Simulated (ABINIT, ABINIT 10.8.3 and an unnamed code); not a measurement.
# Do two plane-wave codes agree on CuCl (Nantokite)?

Aim: repeat a many-body step on CuCl (Nantokite) in a second program.

Method: PBE and many-body steps on it, plane waves, in ABINIT 10.8.3 and the unnamed code.

The database entry behind the starting cell differs from later determinations by our own check (0.1 to 0.3 % short, probably kX units), so it need not match the best structure at ambient conditions.

In doubt: a PseudoDojo file used here is known to give poor structures and forces, which bears on pressures, cells, forces and phonons.

## 1. The starting structure

Symmetry: F-43m, No. 216, cubic system. The conventional cell has a = 5.406 Å, b = 5.406 Å, c = 5.406 Å, α = 90.00°, β = 90.00°, γ = 90.00°. Nearest to Cu lie 4 Cl at 2.34 Å. Cl has 4 Cu at 2.34 Å nearest. Farther neighbours and most contacts between anions are not listed.

The cell and positions come from the Crystallography Open Database and are kept as given unless a step says otherwise.

## 2. Empty states on the mesh, 6×6×6 mesh, 375 bands

This step: ABINIT 10.8.3; DFT, PBE, plane waves, norm-conserving pseudopotentials.

The sums over transitions need many empty states on a uniform mesh; this step solves for them.

File run.abi:

```
acell 3*1.0 Angstrom
rprim 
  -0.000000000000 2.702850000000 2.702850000000
  2.702850000000 -0.000000000000 2.702850000000
  2.702850000000 2.702850000000 -0.000000000000
ntypat 2
znucl 29 17
natom 2
typat 1 2
xred 
  0.000000000000 0.000000000000 0.000000000000
  0.250000000000 0.250000000000 0.250000000000
pp_dirpath "pseudos"
pseudos "Cu.upf, Cl.upf"
ecut 42
ngkpt 6 6 6
nshiftk 1
shiftk 0 0 0
kptopt 1
chksymbreak 0
irdden 1
istwfk *1
nband 375
prtvol 0
optdriver 6
gwr_task "HDIAGO"
paral_kgb 0
occopt 1
indata_prefix "in"
outdata_prefix "out"
tmpdata_prefix "tmp"
```

On the command line:

```bash
$ OMP_NUM_THREADS=1 mpirun -n 8 abinit run.abi > log
```

Numbers of over 12 decimals in the logs are rounded to 6 here.

Log:

```text
.Version 10.8.3 of ABINIT. v10.8.2 released Aug 2026.

 Symmetries : space group F-4 3 m (#216); Bravais cF (face-center cubic)
[... echo of the input left out ...]
== DATASET  1 ==================================================================
-   mpi_nproc: 8, omp_nthreads: 1 (-1 if OMP is not activated)

--- !DatasetInfo
iteration_state: {dtset: 1, }
dimensions: {natom: 2, nkpt: 16, mband: 375, nsppol: 1, nspinor: 1, nspden: 1, mpw: 3490, }
cutoff_energies: {ecut:  42.0, pawecutdg:  -1.0, }
[...]
Direct band gap semiconductor
 Fundamental gap:     0.533 (eV)
   VBM:     4.477 (eV) at k: [ 0.0000E+00,  0.0000E+00,  0.0000E+00]
   CBM:     5.010 (eV) at k: [ 0.0000E+00,  0.0000E+00,  0.0000E+00]
 Direct gap:         0.533 (eV) at k: [ 0.0000E+00,  0.0000E+00,  0.0000E+00]

== END DATASET(S) ==============================================================
================================================================================

 -outvars: echo values of variables after computation  --------
           etotal      0.0000000000E+00
            nband         375
             nkpt          16
          spgroup         216
 [... the other variables as echoed above ...]

 Calculation completed.
```

Numbers from this step:

* gap: 0.5332 eV
* k of the valence top: 0, 0, 0
* k of the conduction bottom: 0, 0, 0
* least direct gap: 0.5332 eV
* k points computed: 16
* lowest point of the top converged band, above the valence top: 237.5417 eV

On this mesh the gap is 0.533 eV.

The density comes from a self-consistent run that is not shown.

## 3. Screening, 6×6×6 mesh, 157 bands, screening to 212.2 eV

The RPA dielectric matrix is built and inverted for each q.

This step: RPA screening on PBE, plane waves, norm-conserving pseudopotentials.

run.abi: that of step 2 with these lines changed.

```diff
@@ -20,10 +20,11 @@
 chksymbreak 0
-irdden 1
 istwfk *1
-nband 375
-prtvol 0
-optdriver 6
-gwr_task "HDIAGO"
-paral_kgb 0
 occopt 1
+irdwfk 1
+optdriver 3
+nband 157
+ecuteps 7.8
+inclvkb 2
+awtr 1
+symchi 1
 indata_prefix "in"
```

Log:

```text
.Version 10.8.3 of ABINIT. v10.8.2 released Aug 2026.

 Symmetries : space group F-4 3 m (#216); Bravais cF (face-center cubic)
[... echo of the input left out ...]
== DATASET  1 ==================================================================
-   mpi_nproc: 8, omp_nthreads: 1 (-1 if OMP is not activated)

--- !DatasetInfo
iteration_state: {dtset: 1, }
dimensions: {natom: 2, nkpt: 16, mband: 157, nsppol: 1, nspinor: 1, nspden: 1, mpw: 3490, }
cutoff_energies: {ecut:  42.0, pawecutdg:  -1.0, }
electrons: {nelect:   2.60000000E+01, charge:   0.00000000E+00, occopt:   1.00000000E+00, tsmear:   1.00000000E-02, }

 SCREENING: Calculation of the susceptibility and dielectric matrices

 Based on a program developped by R.W. Godby, V. Olevano, G. Onida, and L. Reining.
 Incorporated in ABINIT by V. Olevano, G.-M. Rignanese, and M. Torrent.
.Using double precision arithmetic ; gwpc =  8

[... cell and pseudopotentials left out ...]
--------------------------------------------------------------------------------

 ==== K-mesh for the wavefunctions ====
 Number of points in the irreducible wedge :    16
[... list of points left out ...]
 Together with 24 symmetry operations and time-reversal symmetry
 yields   216 points in the full Brillouin Zone.

 ==== Q-mesh for the screening function ====
 Number of points in the irreducible wedge :    16
[... list of points left out ...]
 Together with 24 symmetry operations and time-reversal symmetry
 yields   216 points in the full Brillouin Zone.

 setmesh: FFT mesh size selected  =    30x   30x   30
          total number of points  =        27000

 vcoul_init : cutoff-mode = AUXILIARY_FUNCTION
 q-points for optical limit:   1
     1)      0.000010    0.000020    0.000030

- screening: taking advantage of time-reversal symmetry
- Maximum band index for partially occupied states nbvw = 13
- Remaining bands to be divided among processors   nbcw = 144
- Number of bands treated by each node ~18

 Number of electrons calculated from density =   26.0000; Expected =   26.0000
 average of density, n =  0.097562
 r_s =    1.3475
 omega_plasma =   30.1298 [eV]

 calculating chi0 at frequencies [eV] :
  1    0.000000E+00    0.000000E+00
  2    0.000000E+00    3.012979E+01

--------------------------------------------------------------------------------
  q-point number  1        q = ( 0.000000, 0.000000, 0.000000) [r.l.u.]
--------------------------------------------------------------------------------
[... chi0 elements left out ...]
 For q-point:  0.000010 0.000020 0.000030
  dielectric constant =   7.7759
  dielectric constant without local fields =   8.1946

  Average fulfillment of the sum rule on Im[epsilon] for q-point    1 :     59.45  [%]
[... wings left out ...]
  q-point number  2        q = ( 0.166667, 0.000000, 0.000000) [r.l.u.]
--------------------------------------------------------------------------------
[... chi0 elements left out ...]
  Average fulfillment of the sum rule on Im[epsilon] for q-point    2 :     69.63  [%]

 [... 14 further q-points ...]
```

Numbers from this step:

```yaml
eps_infinity_with_local_fields_on_this_mesh_along_the_program_s_q_direction: 7.776
the_same_without_local_fields: 8.195
plasma_frequency: 30.13 eV
plane_waves_in_the_screening_matrix: 283
```

Local fields lower ε∞ by 5 %.

## 4. ABINIT, norm-conserving, Godby-Needs plasmon pole

The self-energy is evaluated for the states that the input lists, and the levels follow from it, in one-shot runs by the linearised quasiparticle equation.

This step: G0W0 on PBE, plane waves, norm-conserving pseudopotentials.

run.abi: that of step 3 with these lines changed.

```diff
@@ -23,8 +23,15 @@
 irdwfk 1
-optdriver 3
+optdriver 4
 nband 157
+gwcalctyp 0
+ecutsigx 42
+symsigma 1
+nkptgw 1
+kptgw 
+  0.0000000000 0.0000000000 0.0000000000
+bdgw 
+  11 17
 ecuteps 7.8
-inclvkb 2
-awtr 1
-symchi 1
+irdscr 1
+ppmodel 1
 indata_prefix "in"
```

Log:

```text
.Version 10.8.3 of ABINIT. v10.8.2 released Aug 2026.

 Symmetries : space group F-4 3 m (#216); Bravais cF (face-center cubic)
[... echo of the input left out ...]
== DATASET  1 ==================================================================
-   mpi_nproc: 8, omp_nthreads: 1 (-1 if OMP is not activated)

--- !DatasetInfo
iteration_state: {dtset: 1, }
dimensions: {natom: 2, nkpt: 16, mband: 157, nsppol: 1, nspinor: 1, nspden: 1, mpw: 3490, }
cutoff_energies: {ecut:  42.0, pawecutdg:  -1.0, }
electrons: {nelect:   2.60000000E+01, charge:   0.00000000E+00, occopt:   1.00000000E+00, tsmear:   1.00000000E-02, }

 SIGMA: Calculation of the GW corrections

 Based on a program developped by R.W. Godby, V. Olevano, G. Onida, and L. Reining.
 Incorporated in ABINIT by V. Olevano, G.-M. Rignanese, and M. Torrent.
.Using double precision arithmetic ; gwpc =  8

[... cell and pseudopotentials left out ...]
--------------------------------------------------------------------------------

 ==== K-mesh for the wavefunctions ====
 Number of points in the irreducible wedge :    16
[... list of points left out ...]
 Together with 24 symmetry operations and time-reversal symmetry
 yields   216 points in the full Brillouin Zone.

 ==== Q-mesh for screening function ====
 Number of points in the irreducible wedge :    16
[... list of points left out ...]
 Together with 24 symmetry operations and time-reversal symmetry
 yields   216 points in the full Brillouin Zone.

 vcoul_init : cutoff-mode = AUXILIARY_FUNCTION
 q-points for optical limit:   1
     1)      0.000010    0.000020    0.000030
 setmesh: FFT mesh size selected  =    45x   45x   45
          total number of points  =        91125

 Number of electrons calculated from density =   26.0000; Expected =   26.0000
 average of density, n =  0.097562
 r_s =    1.3475
 omega_plasma =   30.1298 [eV]

 === KS Band Gaps ===
  >>>> For spin  1
   Minimum direct gap =   0.5332 [eV], located at k-point      :   0.0000  0.0000  0.0000
   Fundamental gap    =   0.5332 [eV], Top of valence bands at :   0.0000  0.0000  0.0000
                                       Bottom of conduction at :   0.0000  0.0000  0.0000
 SIGMA fundamental parameters:
 PLASMON POLE MODEL  1
 number of plane-waves for SigmaX                 3479
 number of plane-waves for SigmaC and W            283
 number of plane-waves for wavefunctions          3479
 number of bands                                   157
 number of independent spin polarizations            1
 number of spinorial components                      1
 number of k-points in IBZ                          16
 number of q-points in IBZ                          16
 number of symmetry operations                      24
 number of k-points in BZ                          216
 number of q-points in BZ                          216
 number of frequencies for dSigma/dE                 9
 frequency step for dSigma/dE [eV]                0.25
 number of omega for Sigma on real axis              0
 max omega for Sigma on real axis  [eV]           0.00
 zcut for avoiding poles [eV]                     0.10

 EPSILON^-1 parameters (SCR file):
 dimension of the eps^-1 matrix on file            283
 dimension of the eps^-1 matrix used               283
 number of plane-waves for wavefunctions          3479
 number of bands                                   157
 number of q-points in IBZ                          16
 number of frequencies                               2
 number of real frequencies                          1
 number of imag frequencies                          1

 matrix elements of self-energy operator (all in [eV])

 Perturbative Calculation

--- !SelfEnergy_ee
iteration_state: {dtset: 1, }
kpoint     : [   0.000,    0.000,    0.000, ]
spin       : 1
KS_gap     :    0.533
QP_gap     :    1.192
Delta_QP_KS:    0.659
data: !SigmaeeData |
     Band     E0 <VxcDFT>   SigX SigC(E0)      Z dSigC/dE  Sig(E)    E-E0       E
       11   4.477 -28.889 -35.822   6.169   0.747  -0.339 -29.460  -0.570   3.907
       12   4.477 -28.889 -35.822   6.169   0.747  -0.339 -29.460  -0.570   3.907
       13   4.477 -28.889 -35.822   6.169   0.747  -0.339 -29.460  -0.570   3.907
       14   5.010 -10.304  -6.076  -4.120   0.821  -0.218 -10.215   0.089   5.099
       15  11.118 -11.252  -6.005  -4.614   0.816  -0.225 -10.735   0.517  11.635
       16  11.118 -11.252  -6.005  -4.614   0.816  -0.225 -10.735   0.517  11.635
       17  11.118 -11.252  -6.005  -4.614   0.816  -0.225 -10.735   0.517  11.635

== END DATASET(S) ==============================================================
================================================================================

 -outvars: echo values of variables after computation  --------
           etotal      0.0000000000E+00
            nband         157
             nkpt          16
          spgroup         216
 [... the other variables as echoed above ...]

 Calculation completed.
```

Numbers from this step:

| Property | Result |
| --- | --- |
| G0W0 gap on the points computed | 1.192 eV |
| starting gap on the mesh | 0.5332 eV |
| k of the valence top | 0, 0, 0 |
| k of the conduction bottom | 0, 0, 0 |
| Z at the valence top | 0.747 |
| Z at the conduction bottom | 0.821 |
| least direct G0W0 gap on the computed points | 1.192 eV |

The gap on the mesh goes from 0.53 eV to 1.19 eV, a correction of +0.66 eV.

## 5. The unnamed code, norm-conserving, Godby-Needs plasmon pole

This step: unnamed code; G0W0 on PBE, plane waves, norm-conserving pseudopotentials.

G0W0 replaces the xc potential by the self-energy, built once from these orbitals. Only a window of levels is corrected, while the sums run over the empty bands that the input names.

File input.yaml:

```yaml
crystal:
  lattice:
    - [0.0, 2.70285, 2.70285]
    - [2.70285, 0.0, 2.70285]
    - [2.70285, 2.70285, 0.0]
  atoms:
    - { symbol: Cu, position: [0.0, 0.0, 0.0] }
    - { symbol: Cl, position: [0.25, 0.25, 0.25] }
kpoints:
  mp_grid: { grid: [6, 6, 6] }
hamiltonian:
  xc: pbe
  pseudopotentials: { kind: nc, accuracy: standard }
scf:
  occupations: { method: fixed }
gw:
  n_empty_bands: 144
  ecut_chi: 212.25
  qp_bands: [v2, c2]
  qp_kpoints: [[0.0, 0.0, 0.0]]
  screening: { model: godby_needs }
  pair_densities: pseudo
  plasmon_pole_fit_frequency: 30.1298
basis:
  ecutwfc: 1142.88
```

On the command line:

```bash
$ dft run input.yaml --threads 8 --pin off --max-ram 14745MiB --backend cpu --events-out ev --progress --plain --runs-dir out
```

Log:

```text
Warning: basis.ecutwfc = 1142.88 eV is below the records' recommended 1251.723767 eV, and the density's cutoff is lower with it unless basis.ecutrho_ratio is high enough to keep the records' density cutoff: compare with a run at a higher cutoff
Engine: dft, aarch64-unknown-linux-gnu
Pseudopotentials: kind: nc
Pseudopotential: Cu, nc, valence charge 19, recommended cutoff 1251.723767 eV (normal), Cu.nc.paw (PseudoDojo's, or run here from an input of PseudoDojo's; its table is named by hamiltonian.pseudopotentials.accuracy)
Pseudopotential: Cl, nc, valence charge 7, recommended cutoff 789.130201 eV (normal), Cl.nc.paw (PseudoDojo's, or run here from an input of PseudoDojo's; its table is named by hamiltonian.pseudopotentials.accuracy)
Functional definition: PBE
  parameter kappa = 0.804
  parameter beta = 0.066725
  exchange = pbe_x(kappa = kappa, mu = beta*pi^2/3)
  correlation = pbe_c(beta = beta)
Crystal: 2 atoms, lattice volume = 39.491 Å³
Basis set: ecut = 1142.88 eV, 3479 PW (Γ)
Bands: 17, of which v1, the nominal top of the filled ones, is band 13 counted from 1 (12 counted from 0)
Symmetry: 24 space group operations
Space group: F-43m (ITA 216), of the structure as read, at distance tolerance 3.4e-5 Å
k-points: 16 of 216 (time reversal used)
Non-local potential: Cu, projectors of the file, l = 0: 2, l = 1: 2, l = 2: 2
Non-local potential: Cl, projectors of the file, l = 0: 2, l = 1: 2, l = 2: 2
Initial density: superposition of atomic densities (chi_scale 0.1, normalization cell, long waves kept (reshape's long-wave potential 0.00 eV rms))
Initial wavefunctions: pseudopotential atomic-orbital guess
Functional: x = pbe(κ = 0.804, μ = 0.219515), c = pbe(β = 0.066725)
SCF iter   1: F=—  HF=-5607.478695 eV  |F-HF|=—  |Δ(HF+E_count)|=         —  Δρ=1.03e-1  dr2=3.31e0  ethr=3.10e-3  ⟨swp⟩=5.1  Hψ=1284  notcnv=0  defer=20
preconditioner: auto → none  [insulator: Δε(μ)=1.712 eV  Ē_g=11.352 eV  n_scr=14 (ndim 8)  ℏωp=25.1 eV  f_vac=0.095  ε∞_Penn≈5.9]
SCF iter   2: F=—  HF=-5607.101691 eV  |F-HF|=—  |Δ(HF+E_count)|=   3.77e-1  Δρ=1.01e-1  dr2=2.79e0  ethr=3.10e-3  ⟨swp⟩=3.1  Hψ=724  notcnv=0  defer=16
SCF iter   3: F=—  HF=-5606.563553 eV  |F-HF|=—  |Δ(HF+E_count)|=   5.38e-1  Δρ=1.45e-2  dr2=6.40e-2  ethr=3.10e-3  ⟨swp⟩=3.9  Hψ=670  notcnv=0  defer=28
SCF iter   4: F=—  HF=-5606.548999 eV  |F-HF|=—  |Δ(HF+E_count)|=   1.46e-2  Δρ=4.26e-3  dr2=2.63e-3  ethr=2.46e-4  ⟨swp⟩=2.8  Hψ=487  notcnv=0  defer=32
SCF iter   5: F=—  HF=-5606.549368 eV  |F-HF|=—  |Δ(HF+E_count)|=   3.69e-4  Δρ=1.66e-3  dr2=7.88e-4  ethr=1.01e-5  ⟨swp⟩=3.0  Hψ=464  notcnv=0  defer=30
SCF iter   6: F=—  HF=-5606.549200 eV  |F-HF|=—  |Δ(HF+E_count)|=   1.68e-4  Δρ=1.62e-4  dr2=8.29e-6  ethr=3.03e-6  ⟨swp⟩=2.0  Hψ=385  notcnv=0  defer=30
SCF iter   7: F=—  HF=-5606.549200 eV  |F-HF|=—  |Δ(HF+E_count)|=   3.06e-7  Δρ=4.88e-5  dr2=6.50e-7  ethr=3.19e-8  ⟨swp⟩=2.2  Hψ=417  notcnv=0  defer=21
SCF iter   8: F=—  HF=-5606.549200 eV  |F-HF|=—  |Δ(HF+E_count)|=   6.13e-8  Δρ=2.06e-5  dr2=1.45e-7  ethr=3.85e-10  ⟨swp⟩=6.0  Hψ=1243  notcnv=0
SCF iter   9: F=-5606.549200 eV  HF=-5606.549200 eV  |F-HF|=1.30e-8  |Δ(HF+E_count)|=   2.93e-8  Δρ=6.82e-6  dr2=1.52e-8  ethr=3.85e-10  ⟨swp⟩=3.1  Hψ=605  notcnv=0
SCF 1 converged in 9 iterations: F = -5606.549200 eV  dr2 = 1.52e-8
NSCF: frozen V_eff on 16 k-points
G₀W₀ screening: q 1/16
[... further progress lines ...]
NSCF: frozen V_eff on 1 k-points
NSCF: frozen V_eff on 1 k-points
SCF converged after 9 iterations
Free energy (F): -5606.549200 eV
Harris-Foulkes:  -5606.549200 eV  (|F-HF|=1.30e-8)
Internal energy: -5606.549200 eV  (E = F + TS)
E sigma→0 (E₀):  -5606.549200 eV
Fermi energy:    7.620654 eV
--- Per-component energies (eV) ---
  E_band       = -512.736338
  E_kinetic    = 2538.392047
  E_local      = -6053.608531  (includes V_loc(G=0)·N_el)
  E_nonlocal   = -858.357552
  E_hartree    = 2313.370425
  E_xc         = -758.545750
  E_vxc        = -765.891924  (∫ρ·V_xc dr)
  E_ewald      = -2787.799838
  E_smearing   = -0.000000  (= −TS)
  E_closure    = 0.000000  (closes the sum)
  Σ components = -5606.549200   (vs F -5606.549200, Δ=0.00e0)
--- Band table (eV; the first three rows and the last of 16) ---
  k-point 0: bands = [... 9 lower, 6.1252, 7.6207, 7.6207, 7.6207, 8.1540, 14.2618, 14.2618, 14.2618]
  k-point 1: bands = [... 9 lower, 6.1131, 7.0915, 7.4952, 7.4952, 9.1580, 13.7734, 14.5799, 14.5799]
  k-point 2: bands = [... 9 lower, 6.1420, 6.5083, 7.2212, 7.2212, 10.2627, 13.8206, 14.7922, 14.7922]
  k-point 15: bands = [... 9 lower, 6.0654, 6.3005, 6.5050, 6.7776, 12.0670, 12.5881, 15.6657, 15.9046]
--- G₀W₀: ω_p = 30.1298 eV, 216 q-points, 144 empty bands' worth ---
  eigenvalues of the whole cell's RPA ε∞ on this k-mesh (on a slab, of 1 + 4πα/V) = 7.2703, 7.2703, 7.2703; static W/v taken at q = 0 is 0.137546
  GN-PPA: 6822212/16693815 pairs with Re ω̃² < 0 across q-mesh
  bands read: the sum over 157 bands ends inside a degenerate multiplet in 3 slots, whose members it reads at an even weight; the widest, k=0: bands 156 to 158 (counted from 1) at 2/3 each
    ik  band        ε_KS         Σx   Σc(E_QP)       V_xc       Z   E_QP_lin       E_QP  E_QP is
     0    12      7.6207   -35.9168     6.3766   -28.8892  0.7515     6.9659     6.9697  root
     0    13      7.6207   -35.9168     6.3766   -28.8892  0.7515     6.9659     6.9697  root
     0    14      8.1540    -6.0768    -4.1426   -10.3039  0.8213     8.2386     8.2385  root
     0    15     14.2618    -6.0105    -4.7172   -11.2517  0.8143    14.7874    14.7857  root
```

It took 35 s on 8 threads; peak memory 1.4 GiB.

The column dr2 measures how far the density is from self-consistency, as an energy; F and HF (Harris–Foulkes) agree once it is small.

Numbers from this step:

```
G0W0 gap on the points computed : 1.269 eV
starting gap on the mesh        : 0.5333 eV
Z at the valence top            : 0.7515
Z at the conduction bottom      : 0.8213
k of the valence top            : 0, 0, 0
k of the conduction bottom      : 0, 0, 0
gap by the linearised equation  : 1.273 eV
```

Against G0W0 in ABINIT (6×6×6 mesh, 157 bands, screening to 212.2 eV, Godby-Needs plasmon pole), the gap moves by +0.077 eV.

(Continued in part 2 of 2.)

[Paths, hosts, dates, memory and timing lines, banners, echoed tables and standing remarks are left out of the program output.]

[Logs are printed without paths, hosts, clocks, repeated set-up lines and the standing remarks that a program may print on its own settings, such as how far it seeks lower states.]

[Runs of the session that timed out or met a known fault of the program may be left out.]

[Hosts, paths, dates, database ids (printed as entryN), source tags and the programs' standing remarks are cut or masked in the printed files.]

[G0W0 gaps are taken among the corrected bands and points alone; a level outside them can change the order at an edge.]

[Where the unnamed code stands beside ABINIT at settings called matched, ABINIT's density can come from a denser mesh and the files from another edition; pairs whose starting gaps differed by over 0.03 eV were left out, so agreement reads better than it is.]
